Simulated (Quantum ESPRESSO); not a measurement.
**ZnSe (Stilleite): converging a phonon run**

Aim: how the phonons of ZnSe (Stilleite) move with one setting, and at what cost.

Calculated with Quantum ESPRESSO 7.5; DFT LDA, scalar-relativistic, plane waves, PseudoDojo norm-conserving pseudopotentials.

The experiments to compare with:

“Phonon-based partition of (ZnSe-like) semiconductor mixed crystals on approach to their pressure-induced structural transition” (2020, arxiv:2008.07187) quotes from earlier work for ZnSe, zincblende (pure ZnSe, earlier work): Raman mode (TO) about 207 cm⁻¹ [Literature Raman frequency quoted as a normalising parameter in the cross-section model].

This is a report of a sequence of runs, with most program output left out.

**1. Set-up**

The structure is cubic, space group F-43m (No. 216). Conventional cell: a = 5.668 Å, b = 5.668 Å, c = 5.668 Å, α = 90.00°, β = 90.00°, γ = 90.00°. Nearest to Zn lie 4 Se at 2.45 Å. Nearest to Se lie 4 Zn at 2.45 Å. Farther neighbours and most contacts between anions are not listed.

**2. A first look**

A cheap run with smearing and empty bands tells whether the crystal has a gap, which decides between fixed occupations and smearing later on.

Input file probe.in:

```
&CONTROL
  calculation = 'scf'
  prefix      = 'x'
  outdir      = './tmp'
  pseudo_dir  = './pseudo'
  tprnfor     = .true.
  tstress     = .true.
  verbosity   = 'high'
/
&SYSTEM
  ibrav       = 2
  celldm(1)   = 10.71021178
  nat         = 2
  ntyp        = 2
  ecutwfc     = 95.0
  occupations = 'smearing'
  smearing    = 'gaussian'
  degauss     = 0.01
/
&ELECTRONS
  conv_thr         = 1.0d-07
  mixing_beta      = 0.7
  electron_maxstep = 100
/
ATOMIC_SPECIES
 Zn     65.3800  Zn.upf
 Se     78.9710  Se.upf
ATOMIC_POSITIONS crystal
 Zn     0.000000000   0.000000000   0.000000000
 Se     0.250000000   0.250000000   0.250000000
K_POINTS automatic
 6 6 6 0 0 0
```

On the command line:

```console
OMP_NUM_THREADS=1 mpirun -n 8 pw.x -nk 8 -in probe.in > probe.out
```

Elapsed: 4.1 s, on 8 MPI ranks of Arm Neoverse V1, shared host.

This step gave:

| Quantity | Value |
| --- | --- |
| volume per atom | 22.76 Å³ |
| pressure | -3.503 GPa |
| gap on the k-mesh | 1.028 eV |

A gap of 1.0 eV opens on this mesh, so the crystal is taken as an insulator; the start stands at -3.5 GPa.

**3. Relaxing the cell and atoms**

The relaxation runs at a cutoff a fifth above that of the response, since stress converges more slowly with the basis than frequencies do. Forces and stress are brought to rest with tight thresholds.

Input file relax.in:

```
&CONTROL
  calculation   = 'vc-relax'
  prefix        = 'x'
  outdir        = './tmp'
  pseudo_dir    = './pseudo'
  tprnfor       = .true.
  tstress       = .true.
  forc_conv_thr = 2.0d-05
  etot_conv_thr = 1.0d-07
  nstep         = 40
/
&SYSTEM
  ibrav       = 2
  celldm(1)   = 10.71021178
  nat         = 2
  ntyp        = 2
  ecutwfc     = 114
  occupations = 'fixed'
  nbnd        = 20
/
&ELECTRONS
  conv_thr         = 1.0d-11
  mixing_beta      = 0.7
  electron_maxstep = 100
/
&IONS
/
&CELL
  press_conv_thr = 0.2
/
ATOMIC_SPECIES
 Zn     65.3800  Zn.upf
 Se     78.9710  Se.upf
ATOMIC_POSITIONS crystal
 Zn     0.000000000   0.000000000   0.000000000
 Se     0.250000000   0.250000000   0.250000000
K_POINTS automatic
 8 8 8 0 0 0
```

On the command line:

```console
OMP_NUM_THREADS=1 mpirun -n 8 pw.x -nk 8 -in relax.in > relax.out
```

Wall time 73 s (8 MPI ranks).

Relaxation path:

| step | energy less that of the first step (eV) | largest force (eV/Å) | pressure (GPa) | volume (Å³) |
| --- | --- | --- | --- | --- |
| 1 | 0.0000 | 0.0000 | -3.51 | 45.51 |
| 2 | -0.0150 | 0.0000 | -2.44 | 44.70 |
| 3 | -0.0267 | 0.0000 | -0.64 | 43.51 |
| 4 | -0.0275 | 0.0000 | 0.04 | 43.10 |
| 5 | -0.0275 | 0.0000 | 0.00 | 43.12 |
| 6 | -0.0275 | 0.0000 | 0.00 | 43.12 |
| 7 | -0.0274 | 0.0000 | 0.00 | 43.12 |

| conventional cell, symmetrised | before | after | change |
| --- | --- | --- | --- |
| a (Å) | 5.668 | 5.567 | -1.8 % |
| b (Å) | 5.668 | 5.567 | -1.8 % |
| c (Å) | 5.668 | 5.567 | -1.8 % |
| volume (Å³/atom) | 22.76 | 21.56 | -5.3 % |

The relaxed structure:

```
CELL_PARAMETERS angstrom
-2.78331 0.00000 2.78331
0.00000 2.78331 2.78331
-2.78331 2.78331 0.00000
ATOMIC_POSITIONS crystal
Zn 0.00000 0.00000 0.00000
Se 0.25000 0.25000 0.25000
```

The last row of the table of steps is pw.x's closing run on a basis chosen anew for the final cell, so its energy can jump.

This step gave:

```
volume per atom   : 21.56 Å³
pressure          : -0.002 GPa
gap on the k-mesh : 1.249 eV
```

The volume changes by -5.3 % from the cell with which this run began.

**4. Self-consistent run for the response**

The response is built on this ground state, so it is converged far tighter than an energy would need. With a gap, occupations are fixed, which also allows the response to an electric field.

Input file scf.in:

```
&CONTROL
  calculation = 'scf'
  prefix      = 'x'
  outdir      = './tmp'
  pseudo_dir  = './pseudo'
  tprnfor     = .true.
  tstress     = .true.
/
&SYSTEM
  ibrav       = 2
  celldm(1)   = 10.51940267
  nat         = 2
  ntyp        = 2
  ecutwfc     = 95.0
  occupations = 'fixed'
  nbnd        = 20
/
&ELECTRONS
  conv_thr         = 1.0d-12
  mixing_beta      = 0.7
  electron_maxstep = 100
/
ATOMIC_SPECIES
 Zn     65.3800  Zn.upf
 Se     78.9710  Se.upf
ATOMIC_POSITIONS crystal
 Zn     0.000000000   0.000000000   0.000000000
 Se     0.250000000   0.250000000   0.250000000
K_POINTS automatic
 8 8 8 0 0 0
```

On the command line:

```console
OMP_NUM_THREADS=1 mpirun -n 8 pw.x -nk 8 -in scf.in > scf.out
```

Wall time 8.9 s (8 MPI ranks); 71 s of CPU time.

The cell stands at -0.002 GPa, close enough for phonons.

**5. Linear response at Γ**

At q = 0 one unit cell holds all displacements; symmetry groups them into irreducible representations that are solved one by one. The response to a field gives ε∞ and the Born charges, which polar modes need.

Input file ph.in:

```
phonons
&INPUTPH
  prefix = 'x'
  outdir = './tmp'
  fildyn = 'g.dyn'
  tr2_ph = 1.0d-18
  epsil  = .true.
/
0.000000000000 0.000000000000 0.000000000000
```

On the command line:

```console
OMP_NUM_THREADS=1 mpirun -n 8 ph.x -nk 8 -in ph.in > ph.out
```

Run time: 4.4 min. Hardware: 8 MPI ranks; 35 min of CPU time.

Read from the output:

```yaml
miss_of_the_charge_sum_rule: 0.05114 e
largest_acoustic_frequency_at_the_zone_centre_before_the_sum_rule: -1.59 cm⁻¹
highest_optical_zone_centre_mode_no_lo_to_term: 219.3 cm⁻¹
lowest_optical_zone_centre_mode: 219.3 cm⁻¹
mean_high_frequency_dielectric_constant: 8.348
largest_born_charge_in_size_third_of_the_trace: 2.030 e
```

Born charge (rows field, columns displacement), before the sum rule (e), principal values of the symmetric part by kind of site:

| atom | atoms with these values | low | middle | high | mean |
| --- | --- | --- | --- | --- | --- |
| Zn1 | 1 | 1.98 | 1.98 | 1.98 | 1.98 |
| Se2 | 1 | -2.03 | -2.03 | -2.03 | -2.03 |

In full for Zn1:

```
1.98 0.00 0.00
0.00 1.98 0.00
0.00 0.00 1.98
```

High-frequency dielectric tensor:

```
8.35 0.00 0.00
0.00 8.35 0.00
0.00 0.00 8.35
```

The acoustic modes at Γ come out as far as 1.6 cm⁻¹ from zero, where they should vanish, a small numerical error; the Born charges miss their sum rule by 0.051 e, too much: mesh or cutoff is short for the field response.

**6. Modes with the sum rule**

A rigid shift of the crystal must cost nothing, but grids and finite bases break this; the acoustic sum rule is imposed before the matrix is diagonalised again. With Born charges the intensities follow, and the static dielectric tensor.

Input file dynmat.in:

```
&INPUT
  fildyn = 'g.dyn'
  asr    = 'simple'
  fileig = 'dynmat.eig'
  lperm  = .true.
/
```

On the command line:

```console
dynmat.x -in dynmat.in > dynmat.out
```

Wall time 0.46 s (1 thread).

Numbers from this step:

```yaml
mean_static_dielectric_constant: 11.01
```

Unit eigenvectors of the mass-weighted matrix after the sum rule; no LO-TO term. The modes at Γ (shares of kinetic energy by element, %):

| mode | frequency (cm⁻¹) | symmetry | Zn % | Se % |
| --- | --- | --- | --- | --- |
| 1 | 0.0 | acoustic | 45 | 55 |
| 2 | 0.0 | acoustic | 45 | 55 |
| 3 | 0.0 | acoustic | 45 | 55 |
| 4 | 219.3 | T2 | 55 | 45 |
| 5 | 219.3 | T2 | 55 | 45 |
| 6 | 219.3 | T2 | 55 | 45 |

Displacements in mode 4 (219.3 cm⁻¹), the largest set to 1:
```
Zn1  0.00  0.00  1.00
Se2  0.00  0.00 -0.83
```

Degenerate modes summed, no LO-TO term. Infrared lines, with heights relative to the strongest:

| position (cm⁻¹) | lines merged | label | IR intensity, relative |
| --- | --- | --- | --- |
| 219 | 3 | T2 | 100 |

Static dielectric tensor (ions relaxed, fixed cell):

```
11.01  0.00  0.00
 0.00 11.01  0.00
 0.00  0.00 11.01
```

The rule moves no optical mode by more than 0.1 cm⁻¹.

**7. Modes along a direction of q (1 0 0)**

A longitudinal polar mode sets up a macroscopic field that stiffens it; the term hangs on the direction from which q goes to zero.

Input file dynmat.in:

```
&INPUT
  fildyn = 'g.dyn'
  asr    = 'simple'
  fileig = 'dynmat.eig'
  q(1)   = 1.0
  q(2)   = 0.0
  q(3)   = 0.0
/
```

On the command line:

```console
dynmat.x -in dynmat.in > dynmat.out
```

Elapsed: 0.45 s, on 1 thread.

This step gave:

```
highest mode moved by the LO-TO term : 251.9 cm⁻¹
```

Zone-centre frequencies as printed; negative means imaginary. Modes:

| mode | frequency (cm⁻¹) |
| --- | --- |
| 1 | 0 |
| 2 | 0 |
| 3 | 0 |
| 4 | 219.3 |
| 5 | 219.3 |
| 6 | 251.9 |

The field moves one mode, from 219 to 252 cm⁻¹; the others stay.

**8. Ground state, k mesh 4×4×4**

The response is a sum over the zone, so the k mesh is scanned at a fixed cell.

scf.in, as its differences from that of step 4:

```diff
@@ -29,2 +29,2 @@
 K_POINTS automatic
- 8 8 8 0 0 0
+ 4 4 4 0 0 0
```

On the command line:

```console
OMP_NUM_THREADS=1 mpirun -n 8 pw.x -nk 8 -in scf.in > scf.out
```

Run time: 3 s. Hardware: 8 MPI ranks; 23 s of CPU time.

**9. Zone-centre response, k mesh 4×4×4**

It starts from a fresh copy of the ground state of step 8.

ph.in, as its differences from that of step 5:

```diff
@@ -4,3 +4,3 @@
   outdir = './tmp'
-  fildyn = 'g.dyn'
+  fildyn = 's.dyn'
   tr2_ph = 1.0d-18
```

On the command line:

```console
OMP_NUM_THREADS=1 mpirun -n 8 ph.x -nk 8 -in ph.in > ph.out
```

The job ended after 71 s (8 MPI ranks; 9.4 min of CPU time).

**10. Ground state, k mesh 6×6×6**

scf.in, as its differences from that of step 8:

```diff
@@ -29,2 +29,2 @@
 K_POINTS automatic
- 4 4 4 0 0 0
+ 6 6 6 0 0 0
```

On the command line:

```console
OMP_NUM_THREADS=1 mpirun -n 8 pw.x -nk 8 -in scf.in > scf.out
```

It took 5.1 s on 8 MPI ranks; 40 s of CPU time.

**11. Linear response at Γ, k mesh 6×6×6**

It starts from a fresh copy of the ground state of step 10.

ph.in is that of step 9.

On the command line:

```console
OMP_NUM_THREADS=1 mpirun -n 8 ph.x -nk 8 -in ph.in > ph.out
```

Wall time 2.2 min (8 MPI ranks).

**12. Linear response at Γ, k mesh 8×8×8**

It starts from a fresh copy of the ground state of step 4.

ph.in is that of step 11.

It took 4.4 min on 8 MPI ranks; 35 min of CPU time.

The highest optical mode without the LO-TO term lies at 219.3 cm⁻¹, +0.0 from the run before.

**13. Self-consistent run for the response, k mesh 10×10×10**

scf.in, as its differences from that of step 10:

```diff
@@ -29,2 +29,2 @@
 K_POINTS automatic
- 6 6 6 0 0 0
+ 10 10 10 0 0 0
```

On the command line:

```console
OMP_NUM_THREADS=1 mpirun -n 8 pw.x -nk 8 -in scf.in > scf.out
```

It took 13 s on 8 MPI ranks; 1.7 min of CPU time.

**14. Linear response at Γ, k mesh 10×10×10**

It starts from a fresh copy of the ground state of step 13.

ph.in is that of step 12.

On the command line:

```console
OMP_NUM_THREADS=1 mpirun -n 8 ph.x -nk 8 -in ph.in > ph.out
```

Run time: 6.5 min. Hardware: 8 MPI ranks; 52 min of CPU time.

The highest optical mode without the LO-TO term lies at 219.3 cm⁻¹, +0.0 from the run before.

**15. Ground state, k mesh 12×12×12**

scf.in, as its differences from that of step 13:

```diff
@@ -29,2 +29,2 @@
 K_POINTS automatic
- 10 10 10 0 0 0
+ 12 12 12 0 0 0
```

On the command line:

```console
OMP_NUM_THREADS=1 mpirun -n 8 pw.x -nk 8 -in scf.in > scf.out
```

The job ended after 19 s (8 MPI ranks; 2.5 min of CPU time).

**16. Linear response at Γ, k mesh 12×12×12**

It starts from a fresh copy of the ground state of step 15.

ph.in is that of step 14.

On the command line:

```console
OMP_NUM_THREADS=1 mpirun -n 8 ph.x -nk 8 -in ph.in > ph.out
```

Run time: 9.7 min. Hardware: 8 MPI ranks; 77 min of CPU time.

The highest optical mode without the LO-TO term lies at 219.3 cm⁻¹, +0.0 from the run before.

**17. Self-consistent run for the response, k mesh 14×14×14**

scf.in, as its differences from that of step 15:

```diff
@@ -29,2 +29,2 @@
 K_POINTS automatic
- 12 12 12 0 0 0
+ 14 14 14 0 0 0
```

On the command line:

```console
OMP_NUM_THREADS=1 mpirun -n 8 pw.x -nk 8 -in scf.in > scf.out
```

It took 26 s on 8 MPI ranks; 3.5 min of CPU time.

**18. Linear response at Γ, k mesh 14×14×14**

It starts from a fresh copy of the ground state of step 17.

ph.in is that of step 16.

On the command line:

```console
OMP_NUM_THREADS=1 mpirun -n 8 ph.x -nk 8 -in ph.in > ph.out
```

Elapsed: 14 min, on 8 MPI ranks.

The highest optical mode without the LO-TO term lies at 219.3 cm⁻¹, +0.0 from the run before.

**19. Self-consistent run for the response, k mesh 16×16×16**

scf.in, as its differences from that of step 17:

```diff
@@ -29,2 +29,2 @@
 K_POINTS automatic
- 14 14 14 0 0 0
+ 16 16 16 0 0 0
```

On the command line:

```console
OMP_NUM_THREADS=1 mpirun -n 8 pw.x -nk 8 -in scf.in > scf.out
```

It took 38 s on 8 MPI ranks.

**20. Linear response at Γ, k mesh 16×16×16**

It starts from a fresh copy of the ground state of step 19.

ph.in is that of step 18.

On the command line:

```console
OMP_NUM_THREADS=1 mpirun -n 8 ph.x -nk 8 -in ph.in > ph.out
```

It took 20 min on 8 MPI ranks.

The highest optical mode without the LO-TO term lies at 219.3 cm⁻¹, +0.0 from the run before.

**21. The series together: k divisions**

No sum rule. Series, by row:

| k divisions (longest) | mode 1 (cm⁻¹) | mode 2 (cm⁻¹) | mode 3 (cm⁻¹) | mode 4 (cm⁻¹) | mode 5 (cm⁻¹) | mode 6 (cm⁻¹) | mean ε∞ | pressure (GPa) | CPU time (s) |
| --- | --- | --- | --- | --- | --- | --- | --- | --- | --- |
| 4 | -2.86 | -2.86 | -2.86 | 219.2 | 219.2 | 219.2 | 17.1 | 0.4 | 587.7 |
| 6 | -1.59 | -1.59 | -1.59 | 219.3 | 219.3 | 219.3 | 9.956 | 0.03 | 1114 |
| 8 | -1.59 | -1.59 | -1.59 | 219.3 | 219.3 | 219.3 | 8.348 | 0 | 2164 |
| 10 | -1.67 | -1.67 | -1.67 | 219.3 | 219.3 | 219.3 | 7.854 | 0 | 3220 |
| 12 | -1.88 | -1.88 | -1.88 | 219.3 | 219.3 | 219.3 | 7.672 | 0 | 4780 |
| 14 | -1.92 | -1.92 | -1.92 | 219.3 | 219.3 | 219.3 | 7.597 | 0 | 6881 |
| 16 | -1.63 | -1.63 | -1.63 | 219.3 | 219.3 | 219.3 | 7.562 | 0 | 9940 |

Shifts of the modes along the series. The frequency less that of the tightest run, optical mode 1 by k divisions:

| k divisions | frequency less that of the tightest run, optical mode 1 (cm⁻¹) |
| --- | --- |
| 4.00 | -0.07 |
| 6.00 | -0.03 |
| 8.00 | -0.01 |
| 10.00 | 0 |
| 12.00 | 0 |
| 14.00 | 0 |
| 16.00 | 0 |

The optical modes lie up to 0.1 cm⁻¹ from the reference run of the series, and 0.00 cm⁻¹ in the run next to it. These are the frequencies of ph.x before the sum rule.

**22. What came out**

| Property | Result |
| --- | --- |
| space group after relaxation | F-43m |
| volume per atom | 21.6 Å³ |
| gap on the k-mesh | 1.25 eV |
| highest optical zone-centre mode (no LO-TO term) | 219.3 cm⁻¹ |
| highest mode moved by the LO-TO term (probably not converged in the k mesh) | 251.9 cm⁻¹ |
| mean high-frequency dielectric constant (probably not converged in the k mesh) | 8.35 |
| largest Born charge in size (third of the trace) (probably not converged in the k mesh) | 2.03 e |
| mean static dielectric constant (probably not converged in the k mesh) | 11.0 |
| imaginary optical modes at the zone centre (no q mesh in this session) | none |
| shift between the two tightest values of k divisions | 0 cm⁻¹ |

**Reading.** The step to the tightest k divisions moves no mode (acoustic ones at Γ apart) by more than 0.05 cm⁻¹, and from k divisions 4 on these modes hold within 1 cm⁻¹ of the tightest run. Over the series in k divisions the highest listed mode runs from 219.2 to 219.3 cm⁻¹ and the CPU time spans a factor of 17. At the LDA level the optical modes of ZnSe (Stilleite) at the zone centre (no LO-TO term) lie at 219 cm⁻¹. Along the directions run, the highest mode that the macroscopic field moves lies at 252 cm⁻¹. Lattice motion raises the mean dielectric constant from 8.348 to 11.01. The Born charges miss their sum rule by 0.051 e, a sign that the k mesh or the cutoff is short for the field response. ε∞, the Born charges and what follows from them are probably not converged in the k mesh. The Lyddane-Sachs-Teller relation holds: (ωLO/ωTO)² is 1.32 and ε₀/ε∞ is 1.32. These are harmonic frequencies at zero temperature: anharmonic shifts and linewidths and thermal expansion are left out.

Computed beside measured:

| quantity | measured | LDA PseudoDojo norm-conserving, Quantum ESPRESSO |
| --- | --- | --- |
| Raman mode, TO (cm⁻¹) | 207 | 219 (+5.9 %) |

Measured values from arxiv:2008.07187 (2020).

How well it matches: The Raman mode is off by +5.9 %: fair agreement. The grades are ours: good and fair within 3 and 7 % for the Raman mode. For Raman mode the calculation has a static lattice, without zero-point motion or thermal expansion. Limits of convergence are named above.

[Host names and launcher messages were left out of these logs when they were recorded.]

[Logs are printed without paths, hosts, clocks, repeated set-up lines and the standing remarks that a program may print on its own settings, such as how far it seeks lower states.]

[Hosts, paths, dates, database ids (printed as entryN), source tags and the programs' standing remarks are cut or masked in the printed files.]
